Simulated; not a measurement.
## ZrO2 (Cubic zirconia, Fm-3m): largest Born charge in size, a third of the trace against volume, fitted and tested on a withheld row

The database entry behind the starting cell differs from later determinations by our own check (about 0.5 % short), so it need not match the best structure at ambient conditions.

System: ZrO2 (Cubic zirconia, Fm-3m), 2 O and 1 Zr in the cell. From the study “Phonons of ZrO2 (Cubic zirconia, Fm-3m) against volume”.

Method: DFT LDA, scalar-relativistic, plane waves, PAW; PAW set soft_1. Settings shared by all rows: cutoff 420 eV, 8×8×8 k-mesh. The PAW files were made for PBE; the program adapts parts of them to the functional of the run, but their partial waves stay those of PBE, an approximation that was not tested in this session. Only the zone centre was solved, so an instability at another wavevector cannot show here.

Each row is one cell with its response, relaxed at fixed volume as far as symmetry leaves anything free; energies are extrapolated to zero smearing, and E0 is that at rest; shape and atoms are relaxed in each cell where symmetry leaves them free.

The table, with one value held back:

| volume (Å³/atom) | largest Born charge in size, a third of the trace (e) |
| --- | --- |
| 9.5247 | ? |
| 9.7364 | 5.7758 |
| 9.948 | 5.7660 |
| 10.16 | 5.7573 |
| 10.371 | 5.7497 |
| 10.477 | 5.7464 |
| 10.583 | 5.7433 |
| 10.795 | 5.7380 |
| 11.006 | 5.7337 |
| 11.218 | 5.7304 |

Choose a law, fit it, and give the withheld largest Born charge in size, a third of the trace (volume = 9.5247 Å³/atom).

**Law.** No simple law fixes how Z* follows the volume; over a few percent its logarithm is smooth, so a cubic in u = ln(V/10.477) is fitted. In symbols, ln Z* = c0 + c1 u + c2 u² + c3 u³, with largest Born charge in size, a third of the trace in e.

**Fit.** Least squares on 9 rows gives c0 = 1.74857, c1 = -0.055575, c2 = 0.212116 and c3 = 0.181805.

| volume (Å³/atom) | ln Z* | computed | fit | computed − fit |
| --- | --- | --- | --- | --- |
| 9.7364 | 1.7537 | 5.7758 | 5.77601 | -0.00021 |
| 9.948 | 1.7520 | 5.7660 | 5.76609 | -0.00009 |
| 10.16 | 1.7505 | 5.7573 | 5.75732 | -0.00002 |
| 10.371 | 1.7491 | 5.7497 | 5.74975 | -0.00005 |
| 10.477 | 1.7486 | 5.7464 | 5.74638 | 0.00002 |
| 10.583 | 1.7480 | 5.7433 | 5.74329 | 0.00001 |
| 10.795 | 1.7471 | 5.7380 | 5.73795 | 0.00005 |
| 11.006 | 1.7464 | 5.7337 | 5.73374 | -0.00004 |
| 11.218 | 1.7458 | 5.7304 | 5.73060 | -0.00020 |

At u = 0 the slope d ln Z* / d ln V is -0.0556, so Z* falls as the cell expands.

**Prediction.** At volume = 9.5247 Å³/atom, the fit gives ln Z* = 1.7556, so the law predicts 5.78712 e. The computed value is 5.7870 e, 0.00012 below the prediction (under 0.1 % of it). The row lies beyond the fitted rows, so this is an extrapolation.

Measured cost of this study's runs, whether or not they are used above (LDA, ZrO2, 3 atoms, k-mesh 8×8×8, cutoff 420 eV), all on 4 threads of Arm Neoverse N1, shared host:

| run | runs | wall time |
| --- | --- | --- |
| cell relaxation | 2 | 1.2 to 3.7 s each |
| DFPT phonons and Raman tensors | 1 | 2.3 min |
| SCF | 9 | 0.62 to 0.67 s each |
| DFPT phonons | 9 | 9.9 to 20 s each |

[Hosts, paths, dates, database ids (printed as entryN), source tags and the programs' standing remarks are cut or masked in the printed files.]
